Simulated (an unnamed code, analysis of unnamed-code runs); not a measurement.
# The vacancy V_Cl in SrCl2 (Fm-3m) at charge +1, part 2 of 2

How does the lattice of SrCl2 (Fm-3m) respond to V_Cl at charge +1, and which states lie at the filling edge? The model is a cell of 48 host atoms with 1 Cl taken out.

unnamed code; plane-wave PAW DFT, r2SCAN; relaxation and single points of a defect supercell at fixed charge in a uniform background.

So far: Starting point; Relaxation, r2SCAN.

**3. Single point on the relaxed structure**

Level of this step: plane-wave PAW DFT, r2SCAN; single point of a charged defect supercell on the structure relaxed with r2SCAN (unnamed code).

This run also reports how far each state near the gap is spread.

qp1.point/input.yaml

```yaml
crystal:
  checkpoint: "../qp1.relax_smeared.run"
  host: checkpoint
total_charge: 1
basis:
  ecutwfc: 500
  xc_grid: 2
hamiltonian:
  xc: r2scan
kpoints:
  mp_grid: { grid: [1, 1, 1] }
scf:
  occupations: { method: fermi_dirac, width: 0.01 }
  max_iter: 60
output:
  forces: true
  eigenvalues: true
  charged_corrections:
    epsilon: 3.02
    static_epsilon: 7.8
    defect_position: [0.5, 0.5, 0.25]
  eigenstates: { localisation: true }
  populations: true
  band_densities: [{ bands: [v1, v1] }, { bands: [c1, c1] }]
  write_density: true
  write_potential: true
  volumetric_format: npy
checkpoint:
  read: "../qp1.relax_smeared.run"
  write: "../qp1.point.run"
  compress: false
  write_wavefunctions: false
  write_every: 100000
```

On the command line:

```console
$ dft run input.yaml --threads 4 --pin off --max-ram 7536MiB --backend cpu --events-out ev --progress --plain --runs-dir out
```

Numbers of over 12 decimals in the logs are rounded to 6 here.

The program printed:

```text
[...]
crystal.checkpoint: the structure is that of <dir>, a `relax` run, at its step 5: its result, under r2scan at a charge of 1 e; 47 atoms read, 0 with a starting moment; crystal.structure_sha256 for this input is
[...]
Crystal: 47 atoms, lattice volume = 1368.742 Å³
Basis set: ecut = 500 eV, 34881 PW (Γ), exchange–correlation on 180×180×180 points (8 copies of the dense FFT grid, shifted against one another)
Bands: 235, of which v1, the nominal top of the filled ones, is band 188 counted from 1 (187 counted from 0)
Symmetry: 1 space group operations
[...]
k-points: 1
[...]
SCF iter   1: F=—  HF=-90610.491072 eV  |F-HF|=—  |Δ(HF+E_count)|=         —  Δρ=5.34e-7  dr2=7.46e-9  dr2_τ=1.15e-10  ethr=6.29e-12  ⟨swp⟩=4.0  Hψ=581  notcnv=0
[...]
SCF iter   2: F=-90610.491072 eV  HF=-90610.491072 eV  |F-HF|=5.15e-9  |Δ(HF+E_count)|=   6.01e-9  Δρ=3.49e-7  dr2=3.56e-9  dr2_τ=4.42e-11  ethr=1.98e-12  ⟨swp⟩=7.0  Hψ=1233  notcnv=0
SCF 1 converged in 2 iterations: F = -90610.491072 eV  dr2 = 3.56e-9
[...]
SCF converged after 2 iterations
Free energy (F): -90610.491072 eV
[...]
Internal energy: -90610.491072 eV  (E = F + TS)
E sigma→0 (E₀):  -90610.491072 eV
Fermi energy:    5.318658 eV
[...]
--- Forces (eV/Å), atoms counted from 1 ---
  atom   1  Sr    -0.00075897    -0.00027548    -0.00153101
  atom   2  Sr    -0.00056231    -0.00170218    -0.00018532
  [... 4 atoms left out ...]
  atom   7  Sr     0.00329514    -0.00344909    -0.00326753
  [... 2 atoms left out ...]
  atom  10  Sr    -0.00302028     0.00338929    -0.00323541
  atom  11  Sr    -0.00338636    -0.00351342     0.00377158
  [... 4 atoms left out ...]
  atom  16  Sr     0.00314526     0.00335071     0.00329119
  [... 20 atoms left out ...]
  atom  37  Cl     0.00022774    -0.00016585     0.00264552
  atom  38  Cl    -0.00027715     0.00341342    -0.00048443
  [... 2 atoms left out ...]
  atom  41  Cl     0.00420385    -0.00055306    -0.00041156
  [... 1 atom left out ...]
  atom  43  Cl    -0.00362526    -0.00002797     0.00004395
  [... 2 atoms left out ...]
  atom  46  Cl     0.00035780    -0.00287177     0.00004592
  atom  47  Cl    -0.00023777    -0.00022997    -0.00472632
  max |Σ_I F_I| component: 9.24e-4 eV/Å
--- Charged-cell corrections in eV (Makov–Payne, q = +1.000 e, ε = 3.020 of the electrons, 7.800 with the ions) ---
[...]
E_corr1          = +0.620213  (monopole, q²α_M/2εL)
  F Makov-Payne    = n/a  (the rows are of the electrons' constant alone; dft place-levels tells what screens the charge)
[...]
--- Band table (eV) ---
[...]
--- Löwdin populations: 47 sites ---
  site symbol       q [e]
     0     Sr      8.3354
     1     Sr      8.3354
  [... 4 atoms left out ...]
     6     Sr      8.3270
  [... 2 atoms left out ...]
     9     Sr      8.3270
    10     Sr      8.3270
  [... 4 atoms left out ...]
    15     Sr      8.3270
  [... 20 atoms left out ...]
    36     Cl      7.7446
    37     Cl      7.7446
  [... 2 atoms left out ...]
    40     Cl      7.7446
  [... 1 atom left out ...]
    42     Cl      7.7446
  [... 2 atoms left out ...]
    45     Cl      7.7446
    46     Cl      7.7446
  spilling = 0.007168 (of n_electrons = 376.000000)
--- Band densities, each state counted as filled ---
  window                                       electrons  max residual (eV)  cut levels
  bands: [v1, v1]                               2.000000             3.5e-9           1
  bands: [c1, c1]                               2.000000             3.9e-5           0
```

The job ended after 3.7 s (4 threads of AMD EPYC 9R45, shared host; peak memory 1.8 GiB; 13 s of CPU time).

States next to the filling edge at the first k-point, on the run's own zero (eigenstates.tsv). The participation number counts the atoms that a state is spread over, of 47; bands count from 0.

```csv
spin,band,energy (eV),occupation,participation,largest share on,share
both,182,2.323,2.00,19.6,Cl45,0.08
both,183,2.323,2.00,16.8,Cl31,0.09
both,184,2.323,2.00,23.5,Cl39,0.07
both,185,2.489,2.00,27.0,Cl44,0.06
both,186,2.489,2.00,27.0,Cl33,0.06
both,187,2.489,2.00,27.3,Cl39,0.06
both,188,8.137,0.00,30.4,Cl38,0.06
both,189,8.562,0.00,40.4,Sr8,0.04
both,190,8.562,0.00,40.9,Sr1,0.05
both,191,8.562,0.00,40.5,Sr9,0.04
both,192,8.954,0.00,34.9,Sr11,0.05
```

Under r2SCAN at the zone centre alone, the highest filled state is spread over 27 of 47 atoms, and the lowest empty one, 5.65 eV above it, is spread over 30 of 47 atoms.

Löwdin populations of the atoms near the centre, and their excess over far atoms of the same element, which can also hold differences between inequivalent host sites (the log counts sites from 0):

```csv
atom,distance from the centre (Å),electrons,excess
Cl46,3.20,7.745,0.005
Cl41,3.21,7.745,0.005
Cl47,3.21,7.745,0.005
Cl37,3.21,7.745,0.005
Cl43,3.21,7.745,0.005
Cl38,3.22,7.745,0.005
Sr16,3.30,8.327,-0.008
Sr10,3.30,8.327,-0.008
```

Smooth density of the highest filled band in the ac plane at fractional y = 0.500, through the centre, with atoms of Sr and Cl within 0.45 Å of it.

Values in units of 1e-2 Å⁻³, 13 rows by 16 columns, each cell a mean:
```
0.0 0.0 0.0 0.1 0.4 0.2 0.0 0.0 0.0 0.0 0.3 0.9 1.2 0.2 0.0 0.0
0.1 0.0 0.0 0.0 0.0 0.0 0.0 0.0 0.1 0.0 0.0 0.2 0.1 0.0 0.0 0.0
0.5 0.1 0.0 0.0 0.0 0.0 0.0 0.2 0.4 0.2 0.0 0.0 0.0 0.0 0.1 0.9
1.1 0.3 0.0 0.0 0.0 0.0 0.2 0.6 0.5 0.2 0.0 0.0 0.0 0.0 0.2 0.6
0.2 0.0 0.0 0.0 0.0 0.0 0.1 0.2 0.1 0.0 0.0 0.0 0.0 0.0 0.0 0.1
0.0 0.0 0.1 0.6 0.6 0.2 0.0 0.0 0.0 0.0 0.1 0.3 0.1 0.0 0.0 0.0
0.0 0.0 0.4 1.2 1.1 0.3 0.0 0.0 0.0 0.0 0.4 0.9 0.6 0.1 0.0 0.0
0.0 0.0 0.2 0.5 0.4 0.1 0.0 0.0 0.0 0.0 0.1 0.4 0.5 0.1 0.0 0.0
0.3 0.1 0.0 0.0 0.0 0.0 0.0 0.0 0.0 0.0 0.0 0.0 0.0 0.0 0.0 0.2
0.5 0.1 0.1 0.0 0.0 0.0 0.0 0.0 0.0 0.0 0.0 0.0 0.0 0.0 0.2 0.5
0.2 0.0 0.0 0.0 0.0 0.0 0.0 0.0 0.0 0.0 0.0 0.0 0.0 0.0 0.2 0.5
0.0 0.0 0.0 0.1 0.3 0.0 0.0 0.0 0.0 0.0 0.0 0.1 0.2 0.1 0.0 0.0
0.0 0.0 0.0 0.5 0.5 0.4 0.0 0.0 0.0 0.0 0.2 1.0 0.9 0.3 0.0 0.0
```
Columns run along a (12.1 Å), rows up along c (12.1 Å). Atoms in or near the plane, at fractional coordinates: Sr at (0.99, 0.50), Sr at (0.23, 0.25), Sr at (0.50, 0.98), Sr at (0.75, 0.74), Cl at (0.00, 0.75), Cl at (0.24, 0.50), Cl at (0.75, 0.99), Cl at (0.98, 0.25), Cl at (0.27, 0.02), Cl at (0.50, 0.73), Cl at (0.73, 0.48).

Smooth density of the lowest empty band in the ac plane at fractional y = 0.500, through the centre, with atoms of Sr and Cl within 0.45 Å of it.

Values in units of 1e-2 Å⁻³, 13 rows by 16 columns, each cell a mean:
```
0.2 0.3 0.3 0.2 0.2 0.1 0.0 0.3 0.3 0.1 0.0 0.2 0.1 0.0 0.1 0.2
0.1 0.3 0.4 0.3 0.2 0.1 0.1 0.3 0.3 0.1 0.1 0.1 0.1 0.1 0.1 0.1
0.1 0.1 0.2 0.3 0.2 0.2 0.1 0.1 0.2 0.0 0.1 0.1 0.1 0.0 0.0 0.2
0.3 0.0 0.1 0.2 0.2 0.1 0.0 0.3 0.2 0.0 0.0 0.2 0.2 0.1 0.1 0.2
0.0 0.1 0.1 0.1 0.1 0.1 0.0 0.1 0.1 0.1 0.1 0.1 0.3 0.4 0.3 0.1
0.1 0.1 0.1 0.1 0.1 0.0 0.1 0.2 0.2 0.2 0.1 0.1 0.2 0.4 0.4 0.1
0.1 0.1 0.0 0.2 0.2 0.0 0.2 0.3 0.4 0.3 0.2 0.6 0.2 0.2 0.2 0.2
0.1 0.1 0.0 0.1 0.0 0.1 0.4 0.7 0.8 0.6 0.2 0.5 0.2 0.1 0.1 0.1
0.1 0.0 0.1 0.1 0.1 0.4 1.0 1.4 1.7 1.4 0.7 0.3 0.2 0.2 0.1 0.0
0.4 0.1 0.5 0.3 0.3 1.3 1.8 2.1 2.2 1.7 1.0 0.5 0.3 0.2 0.1 0.1
0.1 0.2 0.2 0.2 0.3 1.0 1.5 1.9 1.9 1.3 0.6 0.3 0.2 0.1 0.0 0.2
0.1 0.2 0.1 0.0 0.3 0.2 0.8 1.5 1.4 0.7 0.3 0.1 0.1 0.1 0.1 0.1
0.2 0.2 0.1 0.2 0.8 0.6 0.2 0.4 0.4 0.1 0.0 0.1 0.1 0.0 0.1 0.2
```
Columns run along a (12.1 Å), rows up along c (12.1 Å). Atoms in or near the plane, at fractional coordinates: Sr at (0.99, 0.50), Sr at (0.23, 0.25), Sr at (0.50, 0.98), Sr at (0.75, 0.74), Cl at (0.00, 0.75), Cl at (0.24, 0.50), Cl at (0.75, 0.99), Cl at (0.98, 0.25), Cl at (0.27, 0.02), Cl at (0.50, 0.73), Cl at (0.73, 0.48).

Electrostatic potential energy in the ac plane at fractional y = 0.500, through the centre, with atoms of Sr and Cl within 0.45 Å of it. With pseudopotentials it is smooth inside the atoms' cores, unlike the true potential.

Ten even steps from '0' (-75 eV) to '9' (10 eV), each cell a mean:
```
9999999755799972000689963347999999
9999999999999873125899986689999999
9999999999999988788999999999999999
9999999999999999999999999888899999
5689999999999999877899987435789997
2479999999999997434799861001789963
3689999999999985334899850004899853
8999999999999996568999874468999987
9999999999999999999999988899999999
8889999999999999999999999999999998
2368999866799999999999998889999874
0058997433699999999999974347999720
0379996334899999999999843358998610
6899998778999999999999865689998765
9999999999999999999999999999999988
9999999888899999999999999999999999
5789987423789999999999999999999986
3589972000689999999999999999999743
4799860004899999999999999999999743
8999875568999999999999999999999877
9999998999999999999999999999999999
9999999998889999999999999999999999
9999999853469998766789998767999999
9999999632379986200589985335899999
```
Columns run along a (12.1 Å; values clipped at the 3rd and 97th percentile), rows up along c (12.1 Å). Atoms in or near the plane, at fractional coordinates: Sr at (0.99, 0.50), Sr at (0.23, 0.25), Sr at (0.50, 0.98), Sr at (0.75, 0.74), Cl at (0.00, 0.75), Cl at (0.24, 0.50), Cl at (0.75, 0.99), Cl at (0.98, 0.25), Cl at (0.27, 0.02), Cl at (0.50, 0.73), Cl at (0.73, 0.48).

From the caveats of place-levels on the r2SCAN run of this state at the zone centre alone, each cut to its opening words:

- charge +1: it parts from the run at its places by a charge that spreads by about 2 Å along one vector (1.7 Å or more is wide), by its potential at epsilon 3.02, taken for [...]
- charge +1: its only k-point is the zone centre, where a defect's energies can be off by tenths of an eV or more
- charge +1: its alignment with the host at atomic sites is doubtful: the mean over the far sites moves by -0.2966 eV from their farther parts to their nearer, more than [...]

**4. What came out**

```yaml
charge: +1
total_moment: none, the run has no spin polarisation
energy_gained_in_the_first_finished_relaxation_of_this_state_as_set_up: 1.28 eV, from the randomly displaced start
largest_displacement_from_the_ideal_sites: 0.29 Å
atoms_nearest_to_the_centre: Cl 3.20, Cl 3.21, Cl 3.21, Cl 3.21, Cl 3.21, Cl 3.22 Å
highest_filled_state_at_the_first_k_point: spread over 27 of 47 atoms
lowest_empty_state_at_the_first_k_point: 5.65 eV above it, spread over 30 of 47 atoms
```

In words: At charge +1 the cell relaxes by 1.28 eV from its start (a figure that depends in part on that start) in its first finished relaxation; after the last one (r2SCAN) atoms stand up to 0.29 Å from the ideal sites; at the first k-point the highest filled state is spread over 27 of 47 atoms and the lowest empty one lies 5.65 eV above it. place-levels (r2SCAN) holds charge +1 at 0 μB, and puts (+1/0) at 4.81 eV above the valence top, with a gap of 5.94 eV. The energy fell by 1.283 eV from the randomly displaced start; against the sites as typed, Cl37 ends farthest off, by 0.29 Å, once the mean shift is taken out. Against a neutral run at the same places, place-levels reads the difference in charge as wide (2.02 Å where it is widest against the cell, wide from 1.71 Å); the carrier so read can be that of either run. What this leaves open: sampling at the zone centre alone can move energies of charged and open-shell states by tenths of an eV or more in cells of this size; r2SCAN makes the gap too small and tends to spread out bound carriers.

[Logs are printed without paths, hosts, clocks, repeated set-up lines and the standing remarks that a program may print on its own settings, such as how far it seeks lower states.]

[Hosts, paths, dates, database ids (printed as entryN), source tags and the programs' standing remarks are cut or masked in the printed files.]

[A defect's name tells the site on which it was built; relaxed atoms can leave that site.]

[For some hosts the program warned that the k-mesh of the response run may be too coarse for force constants and the static dielectric constant; such warnings are not shown here.]
